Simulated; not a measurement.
# Electron–phonon scattering in CeSi2Mo2C (P4/mmm), part 2 of 3

Aim: how strongly do electrons couple to phonons in CeSi2Mo2C (P4/mmm), and what resistivity does that give?

DFT PBEsol, scalar-relativistic, plane waves, PAW, the trivalent lanthanide norm-conserving with 4f in the core; PAW set nc+soft_1.

So far. Step 2 (Relaxation): The largest force is now 8.1e-5 eV/Å and the largest stress component 0.0022 GPa. Step 3 (Relaxing tightly for phonons): The largest force is now 2.7e-5 eV/Å and the largest stress component 7.9e-4 GPa, small enough for phonons. The relaxed cell has a = 4.195, c = 5.449 Å (conventional setting).

### 4. Electron–phonon run: q 2×2×2, k 4×4×4, scattering 8×8×8

A first run on coarse meshes.

input.yaml

```yaml
crystal:
  lattice:
    - [4.1953223015, 0.0, 0.0]
    - [0.0, 4.1953223015, 0.0]
    - [0.0, 0.0, 5.449335723]
  atoms:
    - { symbol: Ce, position: [0.0, 0.0, 0.5] }
    - { symbol: Si, position: [0.5, 0.5, 0.7235482782] }
    - { symbol: Si, position: [0.5, 0.5, 0.2764517218] }
    - { symbol: Mo, position: [0.5, 0.0, 0.0] }
    - { symbol: Mo, position: [0.0, 0.5, 0.0] }
    - { symbol: C, position: [0.0, 0.0, 0.0] }
kpoints:
  mp_grid: { grid: [4, 4, 4] }
hamiltonian:
  xc: pbesol
  pseudopotentials:
    kind: paw
    paw:
      Ce: "pseudopotentials/pbe/nc/lanthanide_3plus/Ce.nc.paw"
      folder: soft_1
    xc_functional: pbe
scf:
  occupations: { method: methfessel_paxton, width: 0.2 }
output:
  eigenvalues: true
phonons:
  method: dfpt
  qmesh: [2, 2, 2]
  temperatures: { t_max: 1000, t_step: 50 }
  qpath:
    path:
      - [[0.0, 0.0, 0.0], [0.0, 0.5, 0.0], [0.5, 0.5, 0.0], [0.0, 0.0, 0.0], [0.0, 0.0, 0.5], [0.0, 0.5, 0.5], [0.5, 0.5, 0.5], [0.0, 0.0, 0.5]]
      - [[0.0, 0.5, 0.0], [0.0, 0.5, 0.5]]
      - [[0.5, 0.5, 0.0], [0.5, 0.5, 0.5]]
    npoints: 10
  electrical_resistivity:
    mesh: [8, 8, 8]
    temperatures: [20.0, 50.0, 80.0, 100.0, 150.0, 200.0, 273.0, 300.0, 400.0, 500.0, 600.0, 800.0]
  superconductivity: { mesh: [8, 8, 8], eliashberg_equations: false }
  electron_occupations: "off"
```

The run is started by

```sh
$ dft run input.yaml --threads 8 --pin off --max-ram 20480MiB --backend cpu --events-out ev --progress --plain --runs-dir out
```

Numbers of over 12 decimals in the logs are rounded to 6 here.

What it wrote:

```text
[...]
Crystal: 6 atoms, lattice volume = 95.912 Å³
Basis set: ecut = 653.07327 eV, 3663 PW (Γ), exchange–correlation on 72×72×96 points (8 copies of the dense FFT grid, shifted against one another)
Bands: 32, of which v1, the nominal top of the filled ones, is band 26 counted from 1 (25 counted from 0)
Symmetry: 16 space group operations
k-points: 18 of 64
[...]
SCF iter   1: F=—  HF=-12267.433994 eV  |F-HF|=—  |Δ(HF+E_count)|=         —  Δρ=1.50e-1  dr2=5.12e1  ethr=3.10e-3  ⟨swp⟩=5.5  Hψ=2253  notcnv=0
[...]
SCF iter  12: F=-12258.268439 eV  HF=-12258.268439 eV  |F-HF|=1.82e-12  |Δ(HF+E_count)|=  1.09e-11  S|Δr|=    0.00e0  Δρ=4.10e-8  dr2=1.45e-12  ethr=1.00e-12  ⟨swp⟩=10.8  Hψ=3168  notcnv=0
SCF 1 converged in 12 iterations: F = -12258.268439 eV  dr2 = 1.45e-12
[...]
phonons: the bands overlap, so this run is a metal and interpolates without the dipole-dipole term. If the crystal is really an insulator or semiconductor, its LO-TO splitting is missing
NSCF: frozen V_eff on 18 k-points
[...]
DFPT response loops at q = (0, 0, 0) (fractional): preconditioner auto → Kerker (q_TF=auto, 2.456 Å⁻¹) (partly filled bands, converged f_vac=0.000); β = 1.00, the filter's whole step (`scf.mixing.beta` (0.50) is not read by the response loops under this deck's `scf.mixing.preconditioner`; to damp them name `kerker` or `kerker_dos`, under which they read `scf.mixing.beta`, and type it under 1.00, their step now; both keys bind the ground state too); Broyden in place of MSR1
[...]
SCF iter   1: F=—  HF=-12267.433994 eV  |F-HF|=—  |Δ(HF+E_count)|=         —  Δρ=1.50e-1  dr2=5.12e1  ethr=3.10e-3  ⟨swp⟩=5.5  Hψ=2253  notcnv=0
[...]
SCF iter  12: F=-12258.268439 eV  HF=-12258.268439 eV  |F-HF|=3.64e-12  |Δ(HF+E_count)|=  1.09e-11  S|Δr|=    0.00e0  Δρ=4.09e-8  dr2=1.44e-12  ethr=1.00e-12  ⟨swp⟩=3.0  Hψ=1450  notcnv=0
SCF 2 converged in 12 iterations: F = -12258.268439 eV  dr2 = 1.44e-12
[...]
SCF converged after 12 iterations
Stability not checked: this state was not tested for a lower state beside it, because cold or Methfessel-Paxton smearing, or corrected tetrahedra, fill the levels in a way that the test cannot read (fill_not_monotonic; see scf.lower_state_search)
Free energy (F): -12258.268439 eV
[...]
Internal energy: -12258.274225 eV  (E = F + TS)
E sigma→0 (E₀):  -12258.269885 eV
Entropy (-TS):   0.005786 eV (0.964 meV/atom)
Fermi energy:    14.875524 eV
Step filling:    the computed levels leave a gap of 0.0046 eV = 0.0 smearing widths at the electron count; against every level under it full and every level over it empty, smearing changes F+E_penalty+E_count by +0.566 meV and its σ→0 estimate by -0.881 meV
[...]
--- Band table (eV; the first three rows and the last of 18) ---
  k-point 0: bands = [... 22 lower, 13.7412, 13.8271, 14.7507, 14.7507, 14.9861, 14.9861, 16.0212, 17.4653, ... 2 higher]
  k-point 1: bands = [... 22 lower, 13.0216, 14.7718, 14.7718, 14.8531, 15.5318, 15.5318, 15.8242, 16.3868, ... 2 higher]
  k-point 2: bands = [... 22 lower, 14.0686, 14.4184, 14.9392, 14.9392, 15.3027, 16.0023, 16.0023, 16.1465, ... 2 higher]
  k-point 17: bands = [... 22 lower, 12.9756, 13.2656, 13.2656, 15.2079, 15.6660, 16.9925, 17.2870, 17.9889, ... 2 higher]
--- Phonons (Γ-DFPT): 9 representative perturbations + reference (Σ response iterations 36) ---
  ASR residual: 2.281e-5 → 0.000e0 eV/Å²; symmetrization residual: 1.371e-7 eV/Å²
  ASR residual per site (eV/Å²): 1.45e-6 4.11e-6 4.11e-6 2.28e-5 2.28e-5 2.06e-5
  Γ frequencies (cm⁻¹): 0.00 0.00 0.00 130.58 130.58 153.67 155.09 191.03 191.03 265.05 282.49 303.18 303.18 308.78 308.78 400.27 548.31 548.31
--- Phonons (arbitrary-q DFPT): 6 irreducible q on the 2×2×2 mesh ---
  q = [0.0000, 0.0000, 0.0000] (star 1, of the zone-centre solve; hermiticity 1.92e-8, symmetrization 5.38e-13): -0.00 -0.00 0.00 130.58 130.58 153.67 155.09 191.03 191.03 265.05 282.49 303.18 303.18 308.78 308.78 400.27 548.31 548.31
  q = [0.0000, 0.0000, -0.5000] (star 1, 9 solved perturbations in 216 linear systems a pass and spin channel, the states on 27 of 64 k-point pairs; hermiticity 3.21e-8, symmetrization 6.77e-13): 92.59 92.59 97.78 97.78 130.72 141.13 152.73 201.94 201.94 225.92 292.27 292.27 295.84 300.09 300.09 363.38 564.46 564.46
  q = [0.0000, -0.5000, 0.0000] (star 2, 15 solved perturbations on 27 of 64 k-point pairs; hermiticity 1.88e-8, symmetrization 1.40e-10): 106.32 108.11 115.59 145.68 161.54 164.22 172.34 224.48 234.34 271.67 281.06 301.75 302.79 312.85 361.53 403.54 577.91 699.25
[...]
sum rule: each row above includes the acoustic sum rule's correction from the zone centre's row sums; it moved no ω² by more than (0.68 cm⁻¹)²
  mesh force constants: q→R imaginary residual 6.90e-18; ASR residual 2.281e-5 → 0.000e0 eV/Å²; symmetrization residual 1.776e-14 eV/Å²
  interpolated dispersion: 93 rows × 18 modes
  density of states and harmonic sums: on the 16×16×12 q-mesh, interpolated from the force constants of a 2×2×2 supercell (no non-analytic term)
  largest difference from the sums on the solved wave vectors: F 6.53e-2 eV, S 9.75e-5 and C_V 3.22e-5 eV/K
  zero-point energy: 0.305925 eV/cell   skipped modes (ω ≤ 0): 3   left out of the sums: 5.43e-5 of the cell's modes: C_V's classical limit lies that fraction below 3 k_B per atom; for a crystal, a wire or a layer, F and S can be off by more, and a phonons.interpolated_qmesh denser along its periods is the remedy for the sampling
--- Electrical resistivity: potentials and phonons of a 2×2×2 supercell ---
  scattering by harmonic phonons alone, with no dipole-dipole term; scattering by other electrons, impurities, surfaces and spin disorder is left out, and so is spin–orbit coupling
  the resistivity is that of a variational response, whose dependence on the energy is improved iteratively
  at the Fermi level of each mesh (of a tensor a third of its trace):
           mesh   spin    states/(eV spin)  plasma energy (eV)         λ      λ_tr    ħω_log (meV)
          8×8×8                     1.4511              3.7363    0.5336    0.5315          25.550
          4×4×4                     1.4343              3.6167    0.5715    0.4994          25.518
  resistivity on the deck's mesh, µΩ·cm:
     T (K)       trace/3  mesh converged            xx            yy            zz    lowest order   relaxation time
     20.00     9.3109e-3              no     9.0575e-3     9.0575e-3     9.8176e-3       2.3389e-2         1.0014e-2
     50.00     9.4763e-1              no     9.5802e-1     9.5801e-1     9.2686e-1        1.4174e0         9.4998e-1
     80.00      3.9137e0              no      3.9755e0      3.9755e0      3.7900e0        4.8704e0          3.8658e0
    100.00      6.5507e0              no      6.6497e0      6.6497e0      6.3525e0        7.7366e0          6.4446e0
    150.00      1.4068e1              no      1.4231e1      1.4231e1      1.3743e1        1.5720e1          1.3779e1
    200.00      2.2033e1              no      2.2238e1      2.2238e1      2.1621e1        2.4170e1          2.1548e1
    273.00      3.3799e1              no      3.4082e1      3.4082e1      3.3232e1        3.6758e1          3.3039e1
    300.00      3.8154e1              no      3.8474e1      3.8474e1      3.7515e1        4.1442e1          3.7293e1
    400.00      5.4258e1              no      5.4746e1      5.4746e1      5.3281e1        5.8805e1          5.3030e1
    500.00      7.0329e1              no      7.1017e1      7.1017e1      6.8953e1        7.6140e1          6.8739e1
    600.00      8.6404e1              no      8.7289e1      8.7289e1      8.4635e1        9.3457e1          8.4457e1
    800.00      1.1858e2              no      1.1973e2      1.1973e2      1.1629e2        1.2819e2          1.1596e2
  mean free path at 20 K (of a tensor a third of its trace): 27543 nm by what each carries, 17446 by the Fermi surface alone
  Hall coefficient in a weak field at 20 K (a third of the trace): -2.343e-10 m³/C (how far it moves between the two finest meshes is not known); by each state's relaxation time: -2.687e-10 m³/C; by a constant relaxation time: -2.674e-10 m³/C
[...]
the resistivity times a path that all electrons share, by the Fermi surface of the deck's mesh alone (a third of the trace): 1.620e-15 Ω·m²
  not converged in the mesh (λ; λ_tr; the resistivity at 20 K by 34.19 %; the resistivity at 50 K by 12.41 %; the resistivity at 80 K by 11.62 %; the resistivity at 100 K by 11.42 %; the resistivity at 150 K by 11.79 %; the resistivity at 200 K by 12.69 %; the resistivity at 273 K by 13.73 %; the resistivity at 300 K by 13.95 %; the resistivity at 400 K by 14.18 %; the resistivity at 500 K by 13.97 %; the resistivity [...]
  vibrations of 8 cells: unjudged by the run; compare a larger repeat
  the changes of the potential over all sites missed a rigid shift's by 0.00 % (the site terms' by 0.05 %)
  between the force constants' wavevectors the phonons are obtained by Fourier interpolation alone: phonons.electron_occupations is off
--- Superconductivity: potentials and phonons of a 2×2×2 supercell ---
  pairing by harmonic phonons, in the closed forms alone; spin fluctuations are left out, and so is spin–orbit coupling
           mesh         λ    ħω_log (meV)  μ* declared at (meV)
          8×8×8    0.5336          25.550               34.865
          4×4×4    0.5715          25.518               33.799
  λ by the species' shares of the modes' patterns: Ce 0.0836, Si 0.1085, Mo 0.2472, C 0.0943
  transition temperature on the deck's mesh (K), isotropic and anisotropic, restricted to the Fermi surface (FSR) and over the full bandwidth (FBW), and the last with the density of states resolved in a narrower window:
        μ*   McMillan   Allen–Dynes      iso. FSR      iso. FBW    aniso. FSR    aniso. FBW  narrow window
      0.08      5.903         6.078             -             -             -             -              -
      0.10      4.606         4.729             -             -             -             -              -
      0.12      3.469         3.553             -             -             -             -              -
      0.13      2.964         3.032             -             -             -             -              -
      0.14      2.501         2.557             -             -             -             -              -
      0.16      1.709         1.743             -             -             -             -              -
      0.20      0.635         0.646             -             -             -             -              -
  not judged without the Eliashberg equations: between neighbouring meshes, the two finest first, λ moves by 7.10 %
  vibrations of 8 cells: unjudged by the run; compare a larger repeat
[...]
```

Elapsed: 5.1 min, on 8 threads of Intel Xeon at 2.70GHz, shared host; peak memory 2.1 GiB.

This step gave:

* zero point energy: 0.3059 eV/cell
* share of imaginary modes in the plain interpolation between solved wavevectors: 0
* highest frequency, solved or plainly interpolated: 732.0 cm⁻¹
* Debye temperature (second moment): 589 K
* resistivity at 300 K: 38.15 μΩ cm, mean of the axes
* coupling constant λ: 0.5336
* density of states at the Fermi level: 1.451 states/eV a spin and cell
* log mean phonon energy ħω_log: 25.55 meV
* transport coupling constant λ_tr: 0.5275, 0.5275, 0.5395 (xx, yy, zz)
* Drude plasma energy: 3.68, 3.68, 3.847 eV (xx, yy, zz)
* resistivity times mean free path: 16.64, 16.64, 15.31 × 10⁻¹⁶ Ω m² (xx, yy, zz)
* second-moment phonon energy ħω₂: 34.87 meV

Resistivity, by row:

```tsv
T (K)	ρ_xx (μΩ cm)	ρ_yy	ρ_zz	ρ by Ziman's lowest order, mean	ρ by relaxation times, mean	within 2 % of the coarser mesh
20	0.009058	0.009057	0.009818	0.02339	0.01001	no
50	0.958	0.958	0.9269	1.417	0.95	no
80	3.976	3.976	3.79	4.87	3.866	no
100	6.65	6.65	6.353	7.737	6.445	no
150	14.23	14.23	13.74	15.72	13.78	no
200	22.24	22.24	21.62	24.17	21.55	no
273	34.08	34.08	33.23	36.76	33.04	no
300	38.47	38.47	37.51	41.44	37.29	no
400	54.75	54.75	53.28	58.8	53.03	no
500	71.02	71.02	68.95	76.14	68.74	no
600	87.29	87.29	84.64	93.46	84.46	no
800	119.7	119.7	116.3	128.2	116	no
```

By its own test the run is not converged in the mesh. λ = 0.534 and 38.1 μΩ cm at 300 K. The run's own test puts 14 % between its two finest meshes on the component of the resistivity at 300 K that moves most, so it is not converged.

### 5. Coupling and resistivity: q 2×2×2, k 6×6×4, scattering 8×8×8

The next rung changes the k mesh of the density and its response; the phonon self-energy between the q points, now taken in.

input.yaml: that of step 4 with these lines changed.

```diff
@@ -13,3 +13,3 @@
 kpoints:
-  mp_grid: { grid: [4, 4, 4] }
+  mp_grid: { grid: [6, 6, 4] }
 hamiltonian:
@@ -39,3 +39,2 @@
     temperatures: [20.0, 50.0, 80.0, 100.0, 150.0, 200.0, 273.0, 300.0, 400.0, 500.0, 600.0, 800.0]
-  superconductivity: { mesh: [8, 8, 8], eliashberg_equations: false }
-  electron_occupations: "off"
+  superconductivity: { mesh: [8, 8, 8] }
```

What it wrote:

```text
[...]
Crystal: 6 atoms, lattice volume = 95.912 Å³
Basis set: ecut = 653.07327 eV, 3663 PW (Γ), exchange–correlation on 72×72×96 points (8 copies of the dense FFT grid, shifted against one another)
Bands: 32, of which v1, the nominal top of the filled ones, is band 26 counted from 1 (25 counted from 0)
Symmetry: 16 space group operations
k-points: 30 of 144
[...]
gaps at the Fermi level over the full bandwidth under μ* = 0.1, 1.727 K: 0.268 to 1.564 meV
[...]
not converged in the mesh (λ): between neighbouring meshes, the two finest first, λ moves by 3.42 % and the anisotropic transition temperature over the full bandwidth at μ* = 0.13 by 1.77 %; converged means that the two finest part by at most 2.00 % and 5.00 %
  vibrations of 8 cells: unjudged by the run; compare a larger repeat
[...]
[key lines of the parts left out:]
SCF converged after 11 iterations
Free energy (F): -12258.254516 eV
Fermi energy:    14.848638 eV
```

Wall time 11 min (8 threads); peak memory 5.2 GiB.

Numbers from this step:

* zero point energy: 0.3042 eV/cell
* highest frequency, solved or plainly interpolated: 724.8 cm⁻¹
* Debye temperature (second moment): 585 K
* resistivity at 300 K: 43.09 μΩ cm, mean of the axes
* coupling constant λ: 0.5862
* density of states at the Fermi level: 1.447 states/eV a spin and cell
* log mean phonon energy ħω_log: 23.99 meV
* transport coupling constant λ_tr: 0.5959, 0.5959, 0.5837 (xx, yy, zz)
* Drude plasma energy: 3.713, 3.713, 3.753 eV (xx, yy, zz)
* resistivity times mean free path: 16.32, 16.32, 15.8 × 10⁻¹⁶ Ω m² (xx, yy, zz)
* second-moment phonon energy ħω₂: 33.24 meV

Some states were left unconverged by the eigensolver. By its own test the run is not converged in the mesh. λ = 0.586 and 43.1 μΩ cm at 300 K, against 0.534 and 38.1 in the run with q 2×2×2, k 4×4×4, scattering 8×8×8 (+9.9 % and +12.9 %). N(E_F) moves by -0.3 % and the coupling-weighted phonon energy by -4.7 %; λ goes as N/ω², which would give +9.7 % if the matrix elements stayed. The run's own test puts 16 % between its two finest meshes on the component of the resistivity at 300 K that moves most, more than that change; on the next coarser mesh the mean ρ changes by +9.8 % between the two runs, against +12.9 % on the finest.

### 6. Electron–phonon run: scattering mesh 12×12×12

The next rung changes the scattering mesh, which samples the Fermi surface.

input.yaml: that of step 5 with these lines changed.

```diff
@@ -37,4 +37,4 @@
   electrical_resistivity:
-    mesh: [8, 8, 8]
+    mesh: [12, 12, 12]
     temperatures: [20.0, 50.0, 80.0, 100.0, 150.0, 200.0, 273.0, 300.0, 400.0, 500.0, 600.0, 800.0]
-  superconductivity: { mesh: [8, 8, 8] }
+  superconductivity: { mesh: [12, 12, 12] }
```

What it wrote:

```text
[...]
Crystal: 6 atoms, lattice volume = 95.912 Å³
Basis set: ecut = 653.07327 eV, 3663 PW (Γ), exchange–correlation on 72×72×96 points (8 copies of the dense FFT grid, shifted against one another)
Bands: 32, of which v1, the nominal top of the filled ones, is band 26 counted from 1 (25 counted from 0)
Symmetry: 16 space group operations
k-points: 30 of 144
[...]
0.20      2.110         2.160         1.776         1.815         2.841         2.915          2.885
[...]
not converged in the mesh (λ, the transition temperature): between neighbouring meshes, the two finest first, λ moves by 3.26 % and 8.82 % and the anisotropic transition temperature over the full bandwidth at μ* = 0.13 by 13.98 % and 12.93 %; converged means that the two finest part by at most 2.00 % and 5.00 %
  vibrations of 8 cells: unjudged by the run; compare a larger repeat
[...]
[key lines of the parts left out:]
SCF converged after 11 iterations
Free energy (F): -12258.254516 eV
Fermi energy:    14.848638 eV
```

The job ended after 12 min (8 threads; peak memory 5.2 GiB).

This step gave:

| Property | Result |
| --- | --- |
| resistivity at 300 K | 45.63 μΩ cm, mean of the axes |
| coupling constant λ | 0.6411 |
| density of states at the Fermi level | 1.464 states/eV a spin and cell |
| log mean phonon energy ħω_log | 24.47 meV |
| transport coupling constant λ_tr | 0.6358, 0.6358, 0.6338 (xx, yy, zz) |
| Drude plasma energy | 3.816, 3.816, 3.552 eV (xx, yy, zz) |
| resistivity times mean free path | 15.14, 15.14, 16.76 × 10⁻¹⁶ Ω m² (xx, yy, zz) |
| second-moment phonon energy ħω₂ | 34.03 meV |

(Continued in part 3 of 3.)

[Logs are printed without paths, hosts, clocks, repeated set-up lines and the standing remarks that a program may print on its own settings, such as how far it seeks lower states.]

[Hosts, paths, dates, database ids (printed as entryN), source tags and the programs' standing remarks are cut or masked in the printed files.]
